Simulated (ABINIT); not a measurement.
# Excitons of MgF2 (Sellaite) on ever denser meshes, part 4 of 4

Aim: follow the lowest exciton of MgF2 (Sellaite) as the mesh is refined.

ABINIT 10.8.3; PBE and many-body steps on it, plane waves. Known limits of the many-body steps: not at the basis limit; coarse k mesh; bindings not settled in the k mesh.

So far. Step 13 (k mesh (6×6×10)): The lowest state lies at 9.810 eV, 1.327 eV under the direct gap. Step 14 (Empty states on the mesh, 8×8×12 mesh, 36 bands): On this mesh the gap is 7.152 eV.

### 15. k mesh (8×8×12)

This step: Bethe-Salpeter equation on PBE with a scissors shift, plane waves, norm-conserving pseudopotentials.

Contents of run.abi:

```
acell 3*1.0 Angstrom
rprim 
  4.625000000000 0.000000000000 0.000000000000
  0.000000000000 4.625000000000 0.000000000000
  0.000000000000 0.000000000000 3.052000000000
ntypat 2
znucl 12 9
natom 6
typat 1 1 2 2 2 2
xred 
  0.000000000000 0.000000000000 0.000000000000
  0.500000000000 0.500000000000 0.500000000000
  0.303000000000 0.303000000000 0.000000000000
  0.197000000000 0.803000000000 0.500000000000
  0.697000000000 0.697000000000 0.000000000000
  0.803000000000 0.197000000000 0.500000000000
pp_dirpath "pseudos"
pseudos "Mg.upf, F.upf"
ecut 38
ngkpt 8 8 12
nshiftk 1
shiftk 0 0 0
kptopt 1
chksymbreak 0
istwfk *1
occopt 1
irdwfk 1
optdriver 99
bs_calctype 1
mbpt_sciss 3.985 eV
bs_loband 23
nband 25
bs_exchange_term 1
bs_coulomb_term 21
bs_coupling 0
bs_algorithm 1
bs_freq_mesh 0 14 0.1 eV
zcut 0.1 eV
ecuteps 3
ecutwfn 19
inclvkb 2
mdf_epsinf 2.01
irdden 1
indata_prefix "in"
outdata_prefix "out"
tmpdata_prefix "tmp"
```

Command:

```bash
> OMP_NUM_THREADS=1 mpirun -n 4 abinit run.abi > log
```

Numbers of over 12 decimals in the logs are rounded to 6 here.

The program printed:

```text
.Version 10.8.3 of ABINIT. v10.8.2 released Aug 2026.

 Symmetries : space group P4_2/m n m (#136); Bravais tP (primitive tetrag.)
[... echo of the input left out ...]
== DATASET  1 ==================================================================
-   mpi_nproc: 4, omp_nthreads: 1 (-1 if OMP is not activated)

--- !DatasetInfo
iteration_state: {dtset: 1, }
dimensions: {natom: 6, nkpt: 105, mband: 25, nsppol: 1, nspinor: 1, nspden: 1, mpw: 1759, }
cutoff_energies: {ecut:  19.0, pawecutdg:  -1.0, }
[...]
Writing KS-RPA macroscopic dielectric function without local fields to file: out_RPA_NLF_MDF
 Writing GW-RPA macroscopic dielectric function without local fields to file: out_GW_NLF_MDF
 Writing EXC Macroscopic dielectric function to file: out_EXC_MDF

== END DATASET(S) ==============================================================
================================================================================

 -outvars: echo values of variables after computation  --------
           etotal      0.0000000000E+00
            nband          25
             nkpt         105
          spgroup         136
 [... the other variables as echoed above ...]

 Calculation completed.
```

Elapsed: 96 s, on 4 MPI ranks of Arm Neoverse V1, shared host; peak memory 1.9 GiB.

This step gave:

- direct gap of the transition levels: 11.14 eV
- transitions in the window: 1536
- first strong exciton (over a fiftieth of the strongest listed): 10.66 eV
- lowest state: 9.809 eV
- binding of the lowest state below the direct gap: 1.328 eV
- Coulomb term of one mesh cell: 0.5510 eV

The lowest state lies at 9.809 eV, 1.328 eV under the direct gap.

The ε₂ has structure finer than the step of the table below, so its rows give means over 0.25 eV, whole bins alone (the curve runs from 0 to 13.9 eV). Peaks (eV: height): BSE 10.700: 0.894; no electron-hole interaction 12.500: 0.309, 13.200: 0.404; Kohn-Sham, no shift 8.500: 0.311, 9.200: 0.401, 9.900: 0.381, 10.600: 0.331, 10.900: 0.266, 11.700: 0.222.

Mean over the three Cartesian directions of q; broadening 0.1 eV; transition window only. Limits: finite bands, cutoff and mesh. The ε₂ by photon energy; means over each step:

```
photon energy (eV)      BSE  no electron-hole interaction  Kohn-Sham, no shift
              0.25   1.0e-5                             0               3.3e-5
              0.50   6.3e-5                        2.0e-5               7.0e-5
              0.75   6.7e-5                        6.7e-5               1.2e-4
              1.00   7.0e-5                        6.7e-5               1.5e-4
              1.25   1.2e-4                        6.7e-5               2.1e-4
              1.50   1.3e-4                        6.7e-5               2.6e-4
              1.75   1.5e-4                        1.0e-4               3.0e-4
              2.00   2.0e-4                        1.3e-4               3.6e-4
              2.25   2.0e-4                        1.3e-4               4.4e-4
              2.50   2.5e-4                        1.3e-4               5.0e-4
              2.75   2.7e-4                        1.7e-4               5.7e-4
              3.00   3.1e-4                        2.0e-4               6.4e-4
              3.25   3.3e-4                        2.0e-4               7.2e-4
              3.50   3.8e-4                        2.1e-4               8.1e-4
              3.75   4.2e-4                        2.6e-4               9.0e-4
              4.00   4.9e-4                        2.7e-4              0.00102
              4.25   5.3e-4                        2.8e-4              0.00114
              4.50   5.9e-4                        3.4e-4              0.00130
              4.75   6.4e-4                        3.7e-4              0.00150
              5.00   7.1e-4                        4.1e-4              0.00173
              5.25   7.7e-4                        4.3e-4                0.002
              5.50   8.5e-4                        4.8e-4              0.00233
              5.75   9.4e-4                        5.1e-4              0.00274
              6.00  0.00104                        5.6e-4              0.00330
              6.25  0.00115                        6.0e-4              0.00407
              6.50  0.00130                        6.5e-4              0.00518
              6.75  0.00147                        7.1e-4              0.00689
              7.00  0.00164                        7.8e-4               0.0101
              7.25  0.00188                        8.5e-4               0.0189
              7.50  0.00218                        9.3e-4               0.0540
              7.75  0.00250                       0.00103                0.132
              8.00  0.00291                       0.00113                0.170
              8.25  0.00345                       0.00127                0.178
              8.50  0.00417                       0.00147                0.281
              8.75  0.00514                       0.00163                0.232
              9.00  0.00655                       0.00183                0.237
              9.25  0.00863                       0.00210                0.342
              9.50   0.0120                       0.00243                0.271
              9.75   0.0180                       0.00286                0.307
             10.00   0.0310                       0.00345                0.301
             10.25   0.0708                       0.00420                0.229
             10.50    0.328                       0.00532                0.297
             10.75    0.785                       0.00711                0.254
             11.00    0.387                        0.0105                0.228
             11.25    0.281                        0.0201                0.170
             11.50    0.297                        0.0577                0.186
             11.75    0.247                         0.136                0.189
             12.00    0.184                         0.170                0.158
             12.25    0.222                         0.183                0.118
             12.50    0.181                         0.285               0.0887
             12.75    0.146                         0.225               0.0934
             13.00    0.160                         0.247               0.0881
             13.25    0.131                         0.340               0.0656
             13.50    0.122                         0.269               0.0351
             13.75    0.187                         0.312               0.0191
```

The window of bands is narrower than in the first exciton run, so this row is not like for like with it.

### 16. Triplet (no exchange term)

run.abi: that of step 15 with these lines changed.

```diff
@@ -19,3 +19,3 @@
 ecut 38
-ngkpt 8 8 12
+ngkpt 4 4 4
 nshiftk 1
@@ -30,6 +30,6 @@
 mbpt_sciss 3.985 eV
-bs_loband 23
-nband 25
-bs_exchange_term 1
-bs_coulomb_term 21
+bs_loband 15
+nband 26
+bs_exchange_term 0
+bs_coulomb_term 11
 bs_coupling 0
@@ -41,4 +41,3 @@
 inclvkb 2
-mdf_epsinf 2.01
-irdden 1
+irdscr 1
 indata_prefix "in"
```

The program printed:

```text
.Version 10.8.3 of ABINIT. v10.8.2 released Aug 2026.

 Symmetries : space group P4_2/m n m (#136); Bravais tP (primitive tetrag.)
[... echo of the input left out ...]
== DATASET  1 ==================================================================
-   mpi_nproc: 4, omp_nthreads: 1 (-1 if OMP is not activated)

--- !DatasetInfo
iteration_state: {dtset: 1, }
dimensions: {natom: 6, nkpt: 18, mband: 26, nsppol: 1, nspinor: 1, nspden: 1, mpw: 1756, }
cutoff_energies: {ecut:  19.0, pawecutdg:  -1.0, }
[...]
Writing KS-RPA macroscopic dielectric function without local fields to file: out_RPA_NLF_MDF
 Writing GW-RPA macroscopic dielectric function without local fields to file: out_GW_NLF_MDF
 Writing EXC Macroscopic dielectric function to file: out_EXC_MDF

== END DATASET(S) ==============================================================
================================================================================

 -outvars: echo values of variables after computation  --------
           etotal      0.0000000000E+00
            nband          26
             nkpt          18
          spgroup         136
 [... the other variables as echoed above ...]

 Calculation completed.
```

Elapsed: 51 s, on 4 MPI ranks; peak memory 0.58 GiB; 3.4 min of CPU time.

The lowest triplet lies at 9.445 eV; without spin-orbit coupling triplets are dark, so no spectrum is read.

### 17. First band above the last

run.abi: that of step 16 with these lines changed.

```diff
@@ -30,5 +30,5 @@
 mbpt_sciss 3.985 eV
-bs_loband 15
+bs_loband 27
 nband 26
-bs_exchange_term 0
+bs_exchange_term 1
 bs_coulomb_term 11
@@ -37,3 +37,3 @@
 bs_freq_mesh 0 14 0.1 eV
-zcut 0.1 eV
+zcut 0.15 eV
 ecuteps 3
```

The program printed:

```text
.Version 10.8.3 of ABINIT. v10.8.2 released Aug 2026.

 Symmetries : space group P4_2/m n m (#136); Bravais tP (primitive tetrag.)
================================================================================
 Values of the parameters that define the memory need of the present run
     intxc =       0    ionmov =       0      iscf =       7    lmnmax =       5
     lnmax =       5     mgfft =      36  mpssoang =       3    mqgrid =    3001
     natom =       6  nloc_mem =       1    nspden =       1   nspinor =       1
    nsppol =       1      nsym =      16    n1xccc =    2501    ntypat =       2
    occopt =       1   xclevel =       2
-    mband =          26        mffmem =           1         mkmem =           5
       mpw =        1756          nfft =       31104          nkpt =          18
================================================================================
  Rough estimation (10% accuracy) of disk space for files :
================================================================================

--------------------------------------------------------------------------------
------------- Echo of variables that govern the present computation ------------
--------------------------------------------------------------------------------
 -outvars: echo values of preprocessed input variables --------
            acell      1.8897261259E+00  1.8897261259E+00  1.8897261259E+00 Bohr

     bs_algorithm           1
     bs_freq_mesh      0.00000000E+00  5.14490510E-01  3.67493222E-03 Hartree
        bs_loband          27
      chksymbreak           0
             ecut      1.90000000E+01 Hartree
          ecuteps      3.00000000E+00 Hartree
          ecutwfn      1.90000000E+01 Hartree
-          fftalg         312
           irdscr           1
[...]
Together with 16 symmetry operations and time-reversal symmetry
 yields    64 points in the full Brillouin Zone.

 vcoul_init : cutoff-mode = AUXILIARY_FUNCTION
 q-points for optical limit:   1
     1)      0.000010    0.000020    0.000030
 setmesh: FFT mesh size selected  =    30x   30x   20
          total number of points  =        18000

 ==== Fundamental parameters for the solution of the Bethe-Salpeter equation: ====
 Algorithm: Direct diagonalization.
 Dimension of the v, W matrices,  npweps  = 113
 Cutoff for the wavefunctions,    npwwfn  = 1731
 Number of k-points in the IBZ,   nkibz   = 18
 Highest empty band included,     nband   = 26
 === Spin UP ===
 Number of resonant transitions          0
 Lowest occupied state                   27
 Highest occupied state                  24
 Lowest unoccupied state                 25
 Highest unoccupied state                26
 Minimum frequency [eV]           Emin    =   0.00
 Maximum frequency [eV]           Emax    =  14.00
 Frequency step [eV]              dE      =   0.10
 Lorentzian broadening [eV]       eta     =   0.15
 RPA L0 with KS energies and KS wavefunctions
 Scissors operator energy [eV] =          3.98
 Local fields effects (v term) included
 Excitonic effects (W term) included
 Full W_GG' included
 W is read from an external SCR file
 Resonant-only calculation (Hermitian case)

 Calculating epsilon_Macro(q-->0,w), along the following directions:
 q = (  1.391012  0.000000  0.000000) [r.l.u.]
 q = (  0.000000  1.391012  0.000000) [r.l.u.]
 q = (  0.000000  0.000000  0.917917) [r.l.u.]
 q = (  1.391012  0.000000  0.000000) [r.l.u.]
 q = (  0.000000  1.391012  0.000000) [r.l.u.]
 q = (  0.000000  0.000000  0.917917) [r.l.u.]
 Number of electrons calculated from density =   47.8596; Expected =   48.0000
 average of density, n =  0.108634
 r_s =    1.3001
 omega_plasma =   31.7935 [eV]

. Writing resonant excitonic Hamiltonian on file out_BSR; file size=   0.00 [Gb].

--- !ERROR
message: |
    Wrong number of transitions: my_hsize= 0

--- !ERROR
message: |
    Wrong number of transitions: my_hsize= 0

--- from the log ---
Wrong number of transitions: my_hsize= 0
```

The job ended after 2 s (4 MPI ranks; peak memory 0.14 GiB).

The run stopped with an error after 2 s.

The program's words: Wrong number of transitions: my_hsize= 0

The fault put into this input: a window without a filled band.

### 18. The runs together

Times are wall times on 4 MPI ranks of Arm Neoverse V1, shared host. The host was busy with other work, so they are no guide to cost.

```
                       run    mesh  transitions  broadening (eV)  direct gap (eV)  lowest state (eV)  binding (eV)  mesh cell's term (eV)  tallest peak (eV)  height   time
                  excitons   4×4×4         1280              0.1           11.137              9.463         1.674                  1.308               9.90    3.08   62 s
           model screening   4×4×4          128              0.1           11.137              9.669         1.468                  1.261              11.00   0.756  5.3 s
            k mesh (4×4×6)   4×4×6          192              0.1           11.137              9.729         1.408                  1.102              10.90   0.870  6.4 s
            k mesh (6×6×8)   6×6×8          576              0.1           11.137              9.805         1.332                  0.764              10.80   0.766   20 s
           k mesh (6×6×10)  6×6×10          720              0.1           11.137              9.810         1.327                  0.709              10.80   0.743   27 s
           k mesh (8×8×12)  8×8×12         1536              0.1           11.137              9.809         1.328                  0.551              10.70   0.894   96 s
triplet (no exchange term)   4×4×4         1280              0.1           11.137              9.445         1.692                  1.308                  -       -   51 s
```

### 19. Outcome

```
excitons                   : lowest state 9.463 eV (not settled in the k mesh)
model screening            : lowest state 9.669 eV (not settled in the k mesh)
k mesh (4×4×6)             : lowest state 9.729 eV (not settled in the k mesh)
k mesh (6×6×8)             : lowest state 9.805 eV (not settled in the k mesh)
k mesh (6×6×10)            : lowest state 9.810 eV (not settled in the k mesh)
k mesh (8×8×12)            : lowest state 9.809 eV
triplet (no exchange term) : lowest state 9.445 eV (not settled in the k mesh)
```

**Reading.** On the 4×4×4 mesh the lowest exciton lies at 9.463 eV, 1.674 eV below the direct gap; one cell of the mesh carries a screened Coulomb term of 1.31 eV by a cubic estimate, rough for this lattice, so this binding is not shown settled. That state is dark or weak; the first strong one lies at 9.846 eV. Bindings below are those of the lowest state. Between the two densest meshes the binding falls by -0.01 of the fall in the mesh cell's term (the screened Coulomb energy of a charge repeated on the supercell that the mesh stands for), so it has nearly stopped following the mesh. Model screening, against «excitons (4×4×4)»: the lowest state moves by +0.207 eV (keys changed: bs_loband, nband, bs_coulomb_term, irdscr, mdf_epsinf and irdden). k mesh (4×4×6), against «model screening (4×4×4)»: the lowest state moves by +0.060 eV (keys changed: ngkpt). k mesh (6×6×8), against «k mesh (4×4×6)»: the lowest state moves by +0.076 eV (keys changed: ngkpt). k mesh (6×6×10), against «k mesh (6×6×8)»: the lowest state stays within 0.01 eV (keys changed: ngkpt). k mesh (8×8×12), against «k mesh (6×6×10)»: the lowest state stays within 0.01 eV (keys changed: ngkpt). Triplet (no exchange term), against «excitons (4×4×4)»: the lowest state moves by −0.017 eV (keys changed: bs_exchange_term). Triplets are dark. A rigid shift treats all transitions alike. In the G0W0 table the openings from the upper filled bands to the empty bands at the same k run from +3.97 to +4.37 eV (median +4.35), where the shift is +3.98 eV, so peaks stand off by such differences. Lines within a few meV of each other can be one level split by numerical noise, or distinct levels. Screening is static and electronic alone, and only transitions inside the band window count. The 4×4×4 mesh is coarse for this cell, which bears on the long-range parts of exchange and screening.

[Paths, hosts, dates, memory and timing lines, banners, echoed tables and standing remarks are left out of the program output.]

[Logs are printed without paths, hosts, clocks, repeated set-up lines and the standing remarks that a program may print on its own settings, such as how far it seeks lower states.]

[Runs of the session that timed out or met a known fault of the program may be left out.]

[Hosts, paths, dates, database ids (printed as entryN), source tags and the programs' standing remarks are cut or masked in the printed files.]

[G0W0 gaps are taken among the corrected bands and points alone; a level outside them can change the order at an edge.]

[Where the unnamed code stands beside ABINIT at settings called matched, ABINIT's density can come from a denser mesh and the files from another edition; pairs whose starting gaps differed by over 0.03 eV were left out, so agreement reads better than it is.]
